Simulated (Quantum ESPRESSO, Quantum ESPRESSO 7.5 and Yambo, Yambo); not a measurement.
**MoS2 (P6_3/mmc): Bethe-Salpeter spectra with Yambo**

Wanted: excitons and ε₂ of MoS2 (P6_3/mmc), with cost.

Method: PBE and many-body steps on it, plane waves, in Quantum ESPRESSO 7.5 and Yambo 5.3.0.

The database entry behind the starting cell differs from later determinations by our own check (about 0.3 % long), so it need not match the best structure at ambient conditions.

## 1. Starting point

It takes space group P6_3/mmc (No. 194, hexagonal). The conventional cell has a = 3.169 Å, b = 3.169 Å, c = 12.324 Å, α = 90.00°, β = 90.00°, γ = 120.00°. Mo has 6 S at 2.41 Å nearest. S has 3 Mo at 2.41 Å nearest. Farther neighbours and most contacts between anions are not listed.

The cell and positions come from the Crystallography Open Database and are kept as given unless a step says otherwise.

## 2. Empty states on the mesh, 3×3×1 mesh, 112 bands

This step: Quantum ESPRESSO 7.5; DFT, PBE, plane waves, norm-conserving pseudopotentials.

The sums over transitions need many empty states on a uniform mesh; this step solves for them.

pw.in

```
&control
  calculation = 'nscf'
  prefix = 'x'
  outdir = 'o'
  pseudo_dir = 'pseudo'
/
&system
  ibrav = 0
  nat = 6
  ntyp = 2
  ecutwfc = 72.0
  nbnd = 112
  force_symmorphic = .true.
/
&electrons
  conv_thr = 1e-9
  electron_maxstep = 80
  diago_full_acc = .true.
  diago_thr_init = 5e-6
/
ATOMIC_SPECIES
  Mo 95.95 Mo.upf
  S 32.06 S.upf
CELL_PARAMETERS angstrom
  3.1690000000 -0.0000000000 0.0000000000
  -1.5845000000 2.7444345046 0.0000000000
  0.0000000000 0.0000000000 12.3240000000
ATOMIC_POSITIONS crystal
  Mo 0.3333333333 0.6666666667 0.2500000000
  Mo 0.6666666667 0.3333333333 0.7500000000
  S 0.3333333333 0.6666666667 0.6230000000
  S 0.6666666667 0.3333333333 0.1230000000
  S 0.3333333333 0.6666666667 0.8770000000
  S 0.6666666667 0.3333333333 0.3770000000
K_POINTS automatic
  3 3 1 0 0 0
```

On the command line:

```bash
$ OMP_NUM_THREADS=1 mpirun -n 16 pw.x -nk 4 -in pw.in > pw.out
```

What it wrote:

```text
Program PWSCF v.7.5 starts

     This program is part of the open-source Quantum ESPRESSO suite
     for quantum simulation of materials; please cite
         "P. Giannozzi et al., J. Phys.:Condens. Matter 21 395502 (2009);
         "P. Giannozzi et al., J. Phys.:Condens. Matter 29 465901 (2017);
         "P. Giannozzi et al., J. Chem. Phys. 152 154105 (2020);
     in publications or presentations arising from this work. More details at

     Atomic positions and unit cell read from directory:
     o/x.save/

     Message from routine setup:
[...]
k = 0.0000 0.3849 0.0000 (  7472 PWs)   bands (ev):

[...]
k = 0.3333 0.5774 0.0000 (  7476 PWs)   bands (ev):

[...]
45.9635  46.0250  46.0250  46.1253  46.1809  46.1809  47.4762  48.1075
    48.1075  48.5384  48.7534  48.8184  48.8184  49.3135  49.6259  49.6259

     highest occupied, lowest unoccupied level (ev):    10.9921   12.0439

     XML data file, pseudopotentials, collected wavefunctions

=------------------------------------------------------------------------------=
   JOB DONE.
=------------------------------------------------------------------------------=
```

Wall time 3.3 s (16 MPI ranks of Arm Neoverse V2, shared host); peak memory 0.94 GiB; 51 s of CPU time.

This step gave:

| Property | Result |
| --- | --- |
| gap | 1.052 eV |
| k of the valence top | 0, 0, 0 |
| k of the conduction bottom | 0.3333, 0.3333, 0 |
| least direct gap | 1.654 eV |
| k points computed | 3 |
| lowest point of the top converged band, above the valence top | 38.63 eV |

On this mesh the gap is 1.052 eV.

The density comes from a self-consistent run that is not shown.

## 3. Conversion and set-up

This step: Yambo 5.3.0; conversion and set-up on PBE, plane waves, norm-conserving pseudopotentials.

The states are converted to the many-body program's format and the q mesh is built.

On the command line:

```bash
$ (cd o/x.save; p2y > p2y.log; mv SAVE ../..); yambo > setup.log
```

What it wrote:

```text
 Yambo, version 5.3.0

 [02] CORE Variables Setup
 =========================

  [02.01] Unit cells
  ==================

  Cell kind             :  HCP
  Atoms in the cell     :  Mo  S
  number of Mo atoms    :  2
  number of S  atoms    :   4

  List of atomic masses
  Mass of Mo    :  95.95000
  Mass of S     :  32.06000

  List of atomic coordinates    : [cc]
  Mo1       : -0.29943E-09   3.4575       5.8222      order 1
  Mo2       :   2.99427   1.72874  17.46674  order 2
  S1       : -0.29943E-09   3.4575       14.509      order 3
[...]
0.000000  0.000000  0.000000  0.000000  0.000000  0.000000  0.000000  0.000000

 [03] Transferred momenta grid and indexing
 ==========================================

 IBZ Q-points                                      :  3
 BZ  Q-points                                      :   9

 K/Q-points units:
 rlu = crystal or reduced units; cc = cartesian coordinates; iku = interal k-units

 Q [1]          [rlu]:  0.000000  0.000000  0.000000
 Q [2]          [rlu]: -0.79644E-17  0.33333       0.0000
 Q [3]          [rlu]:  0.333333  0.333333  0.000000

  [03.01] X indexes
  =================

   [03.01.01] Sigma indexes
   ========================

 [06] Game Over & Game summary
```

## 4. Screening and self-energy, 3×3×1 mesh, 112 bands, screening to 95.2 eV

Now the one-shot GW correction: screening in the RPA, then the self-energy of the levels asked for.

This step: G0W0 on PBE, plane waves, norm-conserving pseudopotentials.

gw1.in

```
HF_and_locXC
gw0
dyson
ppa
em1d
rim_cut
RandQpts= 1000000
RandGvec= 1 RL
EXXRLvcs= 72 Ry
VXCRLvcs= 288 Ry
Chimod= "HARTREE"
% BndsRnXp
 1 | 112 |
%
NGsBlkXp= 7 Ry
% LongDrXp
 1 | 1 | 1 |
%
% GbndRnge
 1 | 112 |
%
DysSolver= "n"
ExtendOut
PPAPntXp= 27.21138 eV
% QPkrange
 1 | 1 | 25 | 28 |
 3 | 3 | 25 | 28 |
%
```

On the command line:

```bash
$ OMP_NUM_THREADS=2 mpirun -n 8 yambo -F gw1.in -J gw1 -C gw1 > gw1.log
```

What it wrote:

```text
 Yambo, version 5.3.0

 [02] CORE Variables Setup
 =========================

  [... cell, symmetries and grids as in the set-up ...]

  [02.05] Energies & Occupations
  ==============================

  [X] === General ===
  [X] Electronic Temperature                        :  0.000000  0.000000 [eV K]
  [X] Bosonic    Temperature                        :  0.000000  0.000000 [eV K]
  [X] Finite Temperature mode                       : no
  [X] El. density                                   :  0.48515E+24 [cm-3]
[...]
QP @ state[ 1 ] b range                          :  25  28
   QP @ state[ 2 ] K range                          :  3  3
   QP @ state[ 2 ] b range                          :  25  28
   GF energies kind                                 : Perdew, Burke & Ernzerhof(X)+Perdew, Burke & Ernzerhof(C)
   GF WF`s kind                                     : Perdew, Burke & Ernzerhof(X)+Perdew, Burke & Ernzerhof(C)
   Xs energies kind                                 : Perdew, Burke & Ernzerhof(X)+Perdew, Burke & Ernzerhof(C)
   Xs WF`s kind                                     : Perdew, Burke & Ernzerhof(X)+Perdew, Burke & Ernzerhof(C)

 [11] Game Over & Game summary
```

This step gave:

```
G0W0 gap on the points computed              : 1.740 eV
starting gap on the mesh                     : 1.052 eV
k of the valence top                         : 0, 0, 0
k of the conduction bottom                   : 0.3333, 0.3333, 0
least direct G0W0 gap on the computed points : 2.303 eV
```

The gap on the mesh goes from 1.05 eV to 1.74 eV, a correction of +0.69 eV.

The gap opens by 0.688 eV; the next steps shift the empty bands rigidly by 0.650 eV, the correction at the start's least direct gap. The exciton steps add spin-orbit coupling, which this shift does not hold.

## 5. Empty states on the mesh, 3×3×1 mesh, 102 bands

This step: Quantum ESPRESSO 7.5; DFT, PBE with spin-orbit coupling, plane waves, norm-conserving pseudopotentials.

Edit pw.in of step 2 so:

```diff
@@ -11,4 +11,6 @@
   ecutwfc = 72.0
-  nbnd = 112
+  nbnd = 102
   force_symmorphic = .true.
+  noncolin = .true.
+  lspinorb = .true.
 /
```

On the command line:

```bash
$ OMP_NUM_THREADS=1 mpirun -n 16 pw.x -nk 4 -in pw.in > pw.out
```

What it wrote:

```text
[banner, memory and clock lines left out]
Program PWSCF v.7.5 starts

     Atomic positions and unit cell read from directory:
     o/x.save/

     Message from routine setup:
     using ibrav=0 with symmetry is DISCOURAGED, use correct ibrav instead

     Message from routine divide_et_impera:
     suboptimal parallelization: some nodes have no k-points

     bravais-lattice index     =            0
     lattice parameter (alat)  =       5.9885  a.u.
     unit-cell volume          =     723.3082 (a.u.)^3
     number of atoms/cell      =            6
[...]
23.3960  23.3960  23.8508  23.8508  25.8645  25.8669

          k = 0.0000 0.3849 0.0000 (  7472 PWs)   bands (ev):

[...]
24.4817  24.4817  24.5096  24.5096  25.1092  25.1093

          k = 0.3333 0.5774 0.0000 (  7476 PWs)   bands (ev):

[...]
21.5432  21.5432  21.6836  21.6836  21.7306  21.7306  21.8343  21.8343
    22.0607  22.0607  22.4013  22.4013  23.3509  23.3509  23.3702  23.3702
    23.7206  23.7206  23.7440  23.7440  23.9133  23.9133

     highest occupied, lowest unoccupied level (ev):    11.0005   12.0453

     XML data file, pseudopotentials, collected wavefunctions
```

Run time: 7.1 s. Hardware: 16 MPI ranks; peak memory 1.2 GiB; 1.9 min of CPU time.

Numbers from this step:

```yaml
gap: 1.045 eV
k_of_the_valence_top: 0, 0, 0
k_of_the_conduction_bottom: 0.3333, 0.3333, 0
least_direct_gap: 1.622 eV
k_points_computed: 3
lowest_point_of_the_top_converged_band_above_the_valence_top: 12.91 eV
```

On this mesh the gap is 1.045 eV.

The density comes from a self-consistent run that is not shown, made with spin-orbit coupling and fully relativistic files.

## 6. Conversion and set-up

This step: Yambo 5.3.0; conversion and set-up on PBE with spin-orbit coupling, plane waves, norm-conserving pseudopotentials.

On the command line:

```bash
$ (cd o/x.save; p2y > p2y.log; mv SAVE ../..); yambo > setup.log
```

What it wrote:

```text
 Yambo, version 5.3.0

 [02] CORE Variables Setup
 =========================

  [02.01] Unit cells
  ==================

  Cell kind             :  HCP
  Atoms in the cell     :  Mo  S
  number of Mo atoms    :  2
  number of S  atoms    :   4

  List of atomic masses
  Mass of Mo    :  95.95000
  Mass of S     :  32.06000

  List of atomic coordinates    : [cc]
  Mo1       : -0.29943E-09   3.4575       5.8222      order 1
  Mo2       :   2.99427   1.72874  17.46674  order 2
  S1       : -0.29943E-09   3.4575       14.509      order 3
[...]
0.000000  0.000000  0.000000  0.000000  0.000000  0.000000

 [03] Transferred momenta grid and indexing
 ==========================================

 IBZ Q-points                                      :  3
 BZ  Q-points                                      :   9

 K/Q-points units:
 rlu = crystal or reduced units; cc = cartesian coordinates; iku = interal k-units

 Q [1]          [rlu]:  0.000000  0.000000  0.000000
 Q [2]          [rlu]: -0.79644E-17  0.33333       0.0000
 Q [3]          [rlu]:  0.333333  0.333333  0.000000

  [03.01] X indexes
  =================

   [03.01.01] Sigma indexes
   ========================

 [06] Game Over & Game summary
```

(Part 1 of 4 ends here.)

[Paths, hosts, dates, memory and timing lines, banners, echoed tables and standing remarks are left out of the program output.]

[Logs are printed without paths, hosts, clocks, repeated set-up lines and the standing remarks that a program may print on its own settings, such as how far it seeks lower states.]

[Runs of the session that timed out or met a known fault of the program may be left out.]

[Hosts, paths, dates, database ids (printed as entryN), source tags and the programs' standing remarks are cut or masked in the printed files.]
